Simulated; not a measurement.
# Angle-resolved view of the (111) face of fcc Ir (6-atom slab), part 2 of 2

Aim: the bands that angle-resolved photoemission would see on the (111) face of fcc Ir (6-atom slab), and the vacuum level. Spin–orbit coupling is left out of the bands unless a step names it.

What experiments report for this system:
- Work function, clean Ir(111): 5.79 eV (monochromatic two-photon photoemission, low-energy cutoff; clean Ir(111) single-crystal surface). “Trapping Surface Electrons on Graphene Layers and Islands”, 2011, arxiv:1109.1948.
- Work function, clean Ir(111): 5.7 eV (clean metal surface, literature; Literature value; table row is inconsistent (5.70 minus 0.8 is not the listed 5.10), so a misprint is possible). Quoted in “Low-Energy Electron Reflectivity of Graphene on Copper and other Substrates”, 2013, arxiv:1303.2904.
- Band energy, onset of hole-like surface state of clean Ir(111) against Fermi level: -380 meV (scanning tunnelling spectroscopy dI/dV; clean single crystal, sputtered and annealed in UHV; 5 K; step onset in dI/dV of a hole-like surface state, not a bulk band edge). “Epitaxial hexagonal boron nitride on Ir(111): A work function template”, 2014, arxiv:1404.7371.

DFT, PBEsol, plane-wave PAW, default files, scalar-relativistic.

So far, work function, upper face (eV): step 2 (relaxation) 5.62.

### Step 3. Bands by layer (continued)

Maxima picked by a test of local sharpness, so broad peaks and shoulders can be missing; peaks within 0.45 eV of a curve's cut are left out. Valence peaks, by row:

```
photon energy (eV)  binding energy (eV)  height (% of the maximum within 13 eV)  main shell  its share (%)
              21.2                 6.45                                   67.01       Ir 5d          99.36
              21.2                  3.6                                     100       Ir 5d          99.32
              21.2                 2.05                                   72.46       Ir 5d          99.16
              21.2                  1.1                                   72.12       Ir 5d          99.19
                60                 6.45                                   63.98       Ir 5d          99.78
                60                  3.2                                     100       Ir 5d          99.88
                60                 2.05                                   72.13       Ir 5d          99.86
                60                  1.1                                    72.7       Ir 5d          99.86
               150                 6.45                                   68.28       Ir 5d          95.38
               150                  3.6                                     100       Ir 5d          98.15
               150                  3.2                                   99.83       Ir 5d          98.29
               150                 2.05                                   72.86       Ir 5d          98.04
               150                  1.1                                   72.78       Ir 5d          98.18
              1487                 6.45                                   68.38       Ir 5d          97.51
              1487                  3.6                                     100       Ir 5d          98.89
              1487                    2                                   72.18       Ir 5d          98.81
              1487                  1.1                                   71.57       Ir 5d           98.9
              8048                 6.45                                   70.99       Ir 5d          91.36
              8048                  3.6                                     100       Ir 5d          96.04
              8048                    2                                   72.23       Ir 5d          95.83
              8048                  1.1                                    71.4       Ir 5d          96.12
```

From the Fermi level. Table of planar mean, electrostatic potential by z:

```csv
z (Å),"planar mean, electrostatic potential (eV)"
0.0,5.61
0.5,5.61
1.0,5.61
1.5,5.61
2.0,5.61
2.5,5.61
3.0,5.61
3.5,5.60
4.0,5.54
4.5,5.32
5.0,4.43
5.5,0.905
6.0,-12.8
6.5,-24.3
7.0,-17.0
7.5,-3.33
8.0,-8.52
8.5,-22.9
9.0,-21.7
9.5,-6.64
10.0,-3.62
10.5,-17.8
11.0,-24.7
11.5,-13.0
12.0,-2.14
12.5,-11.0
13.0,-24.0
13.5,-19.6
14.0,-4.69
14.5,-5.31
15.0,-20.4
15.5,-23.8
16.0,-10.4
16.5,-2.59
17.0,-15.1
17.5,-24.5
18.0,-14.8
18.5,-0.149
19.0,4.23
19.5,5.27
20.0,5.53
20.5,5.59
21.0,5.61
21.5,5.61
22.0,5.61
22.5,5.61
23.0,5.61
23.5,5.61
```

Shapes are the site's partial DOS without matrix elements, which overweights lines from ligand s bands. Table of intensity, Ir L-beta5 by emission energy less the core level's binding energy, zero at the Fermi level; read off at these points:

emission energy less the core level's binding energy (eV), intensity, Ir L-beta5 (% of the unpolarised maximum) and a bar from the least value:
```
    -12.5       14.0 
    -12.0       15.9 #
    -11.5       18.1 #
    -11.0       20.8 ##
    -10.5       24.1 ####
    -10.0       28.1 #####
     -9.5       33.0 #######
     -9.0       38.8 #########
     -8.5       45.6 ###########
     -8.0       53.1 ##############
     -7.5       61.1 ################
     -7.0       68.9 ###################
     -6.5       76.3 ######################
     -6.0       83.0 ########################
     -5.5       88.7 ##########################
     -5.0       93.5 ############################
     -4.5       97.1 #############################
     -4.0       99.4 ##############################
     -3.5      100.0 ##############################
     -3.0       98.8 ##############################
     -2.5       95.9 #############################
     -2.0       91.4 ###########################
     -1.5       85.6 #########################
     -1.0       78.5 #######################
     -0.5       70.4 ####################
      0.0       61.8 #################
      0.5       53.2 ##############
      1.0       45.3 ###########
```

Window up to 0.1 eV. Shell moments, by row:

| element | shell | occupied states an atom | centre of occupied part (eV) | rms width of occupied part (eV) | centre up to the window's top (eV) | rms width up to the window's top (eV) |
| --- | --- | --- | --- | --- | --- | --- |
| Ir | 6s | 0.9583 | -6.139 | 2.706 | -6.088 | 2.752 |
| Ir | 6p* | 0.2384 | -3.341 | 2.117 | -3.272 | 2.151 |
| Ir | 5d | 7.808 | -3.749 | 2.132 | -3.658 | 2.185 |

Shapes are the site's partial DOS without matrix elements, which overweights lines from ligand s bands. Emission peaks, by row:

| line | energy (eV) | height (%) |
| --- | --- | --- |
| Ir L-beta5 | -3.55 | 100 |

The spectra weight each projected shell by its atomic cross section (Dirac–Hartree–Slater) and angular factor, for linear light with the analyser at 0° from the polarisation. Broadening, on top of any smearing of the DOS itself: a Gaussian of 0.45 eV and a Lorentzian of 0.1 eV plus 0 times the binding energy (full widths), Fermi edge at 300 K. Each atom is damped by exp[−depth/(λ cos θ)], θ = 0° from the normal, λ from the universal curve. Curves are cut 10 eV under the photon energy, above any shell that the free atom's threshold puts out of reach, or at the lower edge of the window: 11.2 eV at 21.2 eV, 12.8 eV at 60 eV, 12.8 eV at 150 eV, 12.8 eV at 1486.7 eV and 12.8 eV at 8047.8 eV. A star in tables and legends marks shells that hold the states left over by the projection (2.2 % of the filled ones), a stand-in for orbitals that the files don't project on. Dipole terms alone, which is rough above 3 keV; no background, satellites or final-state effects.

How the area divides among the shells (%):

```
shell  21.2 eV  60 eV  150 eV  1486.7 eV  8047.8 eV
Ir 6s      0.3    0.1     3.7        2.0        7.2
Ir 5d     99.2   99.8    96.2       97.8       92.3
```

Regions along c: top from 14.2 to 21.5 Å, middle from 9.8 to 14.2 Å.

States with weight above 0.08 nearest the zero at K of the zone, within the window kept, -8.0 to 0.4 eV (levels that the program groups as degenerate share a row):

| E (eV) | weight, total | weight, top | weight, middle |
| --- | --- | --- | --- |
| -4.07 | 1.00 | 0.27 | 0.46 |
| -3.84 | 1.00 | 0.26 | 0.49 |
| -3.07 | 2.00 | 0.98 | 0.03 |
| -3.04 | 1.00 | 0.50 | 0.00 |
| -3.04 | 1.00 | 0.50 | 0.00 |
| -1.85 | 2.00 | 0.52 | 0.96 |
| -1.76 | 1.00 | 0.03 | 0.93 |
| -1.28 | 2.00 | 0.93 | 0.13 |
| 0.00 | 2.00 | 0.84 | 0.32 |
| 0.29 | 1.00 | 0.42 | 0.16 |

States with weight above 0.08 nearest the zero at Γ of the zone, within the window kept, -8.0 to 0.4 eV (levels that the program groups as degenerate share a row):

```
E (eV)  weight, total  weight, top  weight, middle
 -3.47           1.00         0.45            0.10
 -3.15           2.00         0.93            0.13
 -3.08           2.00         0.87            0.25
 -2.37           1.00         0.31            0.38
 -1.25           2.00         0.22            1.56
 -1.24           2.00         0.81            0.39
 -0.94           2.00         0.84            0.32
 -0.39           1.00         0.47            0.06
 -0.27           2.00         0.58            0.83
  0.02           1.00         0.43            0.14
```

States with weight above 0.08 nearest the zero at M of the zone, within the window kept, -8.0 to 0.4 eV (levels that the program groups as degenerate share a row):

```csv
E (eV),"weight, total","weight, top","weight, middle"
-3.38,1.00,0.31,0.38
-3.29,1.00,0.42,0.15
-2.86,1.00,0.28,0.45
-2.23,1.00,0.32,0.37
-2.14,1.00,0.37,0.26
-1.21,1.00,0.39,0.21
-0.97,1.00,0.29,0.42
-0.09,1.00,0.38,0.25
0.18,1.00,0.46,0.08
0.18,1.00,0.37,0.26
```

The largest force component on a free atom is 0.002 eV/Å, so the atoms are at rest for these settings too. At the Fermi level the DOS is 6.31 states/eV a cell, and on the broadened curves Ir 5d holds 93 % of the total there.

### Step 4. Core holes

System of this step: Ir. The cell holds 24 atoms: 24 Ir. Cell: a = 5.418 Å, b = 5.418 Å, c = 24.060 Å, α = 90.0°, β = 90.0°, γ = 60.0°. It derives from Ir. How the cell was made: stoichiometric; both faces alike. Regions: L1, 4 atoms (4 Ir); L2, 4 atoms (4 Ir); L3, 4 atoms (4 Ir); mid, 4 atoms (4 Ir); rest, 8 atoms (8 Ir). Vacuum lies along c.

Core levels are what XPS measures. Each chosen atom gets a core hole in a self-consistent pass of its own, in a cell repeated 2×2×1 to part the hole from its images.

Input file input.yaml:

```yaml
crystal:
  lattice:
    - [5.4181350001, 1.0e-10, 0.0]
    - [2.7090675, 4.6922425513, 0.0]
    - [0.0, 0.0, 24.0597217566]
  atoms:
    - { symbol: Ir_h, position: [0.0, 0.0, 0.7274669007] }
    - { symbol: Ir, position: [0.0, 0.5, 0.7274669007] }
    - { symbol: Ir, position: [0.5, 0.0, 0.7274669007] }
    - { symbol: Ir, position: [0.5, 0.5, 0.7274669007] }
    - { symbol: Ir_h, position: [0.1666666667, 0.1666666667, 0.6375549429] }
    - { symbol: Ir, position: [0.1666666667, 0.6666666667, 0.6375549429] }
    - { symbol: Ir, position: [0.6666666667, 0.1666666667, 0.6375549429] }
    - { symbol: Ir, position: [0.6666666667, 0.6666666667, 0.6375549429] }
    - { symbol: Ir_h, position: [0.3333333333, 0.3333333333, 0.545967787] }
    - { symbol: Ir, position: [0.3333333333, 0.8333333333, 0.545967787] }
    - { symbol: Ir, position: [0.8333333333, 0.3333333333, 0.545967787] }
    - { symbol: Ir, position: [0.8333333333, 0.8333333333, 0.545967787] }
    - { symbol: Ir_h, position: [0.0, 0.0, 0.454032213] }
    - { symbol: Ir, position: [0.0, 0.5, 0.454032213] }
    - { symbol: Ir, position: [0.5, 0.0, 0.454032213] }
    - { symbol: Ir, position: [0.5, 0.5, 0.454032213] }
    - { symbol: Ir, position: [0.1666666667, 0.1666666667, 0.3624450571] }
    - { symbol: Ir, position: [0.1666666667, 0.6666666667, 0.3624450571] }
    - { symbol: Ir, position: [0.6666666667, 0.1666666667, 0.3624450571] }
    - { symbol: Ir, position: [0.6666666667, 0.6666666667, 0.3624450571] }
    - { symbol: Ir, position: [0.3333333333, 0.3333333333, 0.2725330993] }
    - { symbol: Ir, position: [0.3333333333, 0.8333333333, 0.2725330993] }
    - { symbol: Ir, position: [0.8333333333, 0.3333333333, 0.2725330993] }
    - { symbol: Ir, position: [0.8333333333, 0.8333333333, 0.2725330993] }
kpoints:
  mp_grid: { grid: [12, 12, 1] }
scf:
  occupations: { method: fermi_dirac, width: 0.05 }
  n_extra_bands: 8
hamiltonian:
  xc: pbesol
  pseudopotentials: { kind: paw }
output:
  forces: true
  write_potential: true
  volumetric_format: []
  core_levels:
    shells: { Ir_h: "4f" }
    counted_from: fermi_level
    add_spin: always
```

Command:

```sh
> dft run input.yaml --threads 4 --pin off --max-ram 8192MiB --backend cpu --events-out ev --progress --plain --runs-dir out
```

It took 31 min on 4 threads of Intel Xeon at 2.80GHz (Skylake/Cascade Lake), shared host; peak memory 7.4 GiB.

The run was cut off at the time limit after its SCF loop had closed; no result of it is taken.

### Step 5. Outcome

```json
{
 "work function": "5.61 eV",
 "Ir 5d centre of the filled part above −10 eV, from the plotted curve, layer 1": "-3.25 eV",
 "Ir 5d centre of the filled part above −10 eV, from the plotted curve, layer 3": "-4.00 eV",
 "Ir 5d centre of the filled part above −10 eV, from the plotted curve, middle": "-4.00 eV"
}
```

**Reading.** The Fermi level of the (111) face of fcc Ir (6-atom slab) lies 5.61 eV below the vacuum. No level with weight over 0.3 between −3.0 and 0.4 eV at the labelled points has over 36 % of its weight in the top region and under 6 % in the middle, the test used here for a surface state; levels near these limits can still be surface states of a thicker slab. At 21.2 eV the valence spectrum has its highest listed peaks within 10.8 eV at 1.1 eV (Ir 5d), 2.0 eV (Ir 5d), 3.6 eV (Ir 5d) and 6.5 eV (Ir 5d). At 1486.7 eV the valence spectrum has its highest listed peaks within 12.4 eV at 1.1 eV (Ir 5d), 2.0 eV (Ir 5d), 3.6 eV (Ir 5d) and 6.5 eV (Ir 5d). The shell named is the one with most of the intensity, cross sections included, not always the one with most states there. Against experiment, the work function is 5.61 eV here and 5.79 eV measured (“Trapping Surface Electrons on Graphene Layers and Islands”, 2011, arxiv:1109.1948), 0.18 eV lower in the calculation. Papers on this face give 5.7 to 5.79 eV, so a single measurement carries that much doubt. Small or evenly spaced maxima in the DOS and spectra can be ripples of the k-mesh or the slab's few quantum-well levels. Spin–orbit coupling is left out, which matters for the heavy atoms here. The slab's own atoms span 10.9 Å, so bulk bands appear as a few quantum-well levels, and states of the two faces can mix.

[Logs are printed without paths, hosts, clocks, repeated set-up lines and the standing remarks that a program may print on its own settings, such as how far it seeks lower states.]

[Hosts, paths, dates, database ids (printed as entryN), source tags and the programs' standing remarks are cut or masked in the printed files.]

[Maps of the electrostatic potential energy from the program leave out the sawtooth potential of an applied field or a dipole correction, so their vacuum need not be flat; work functions include it.]
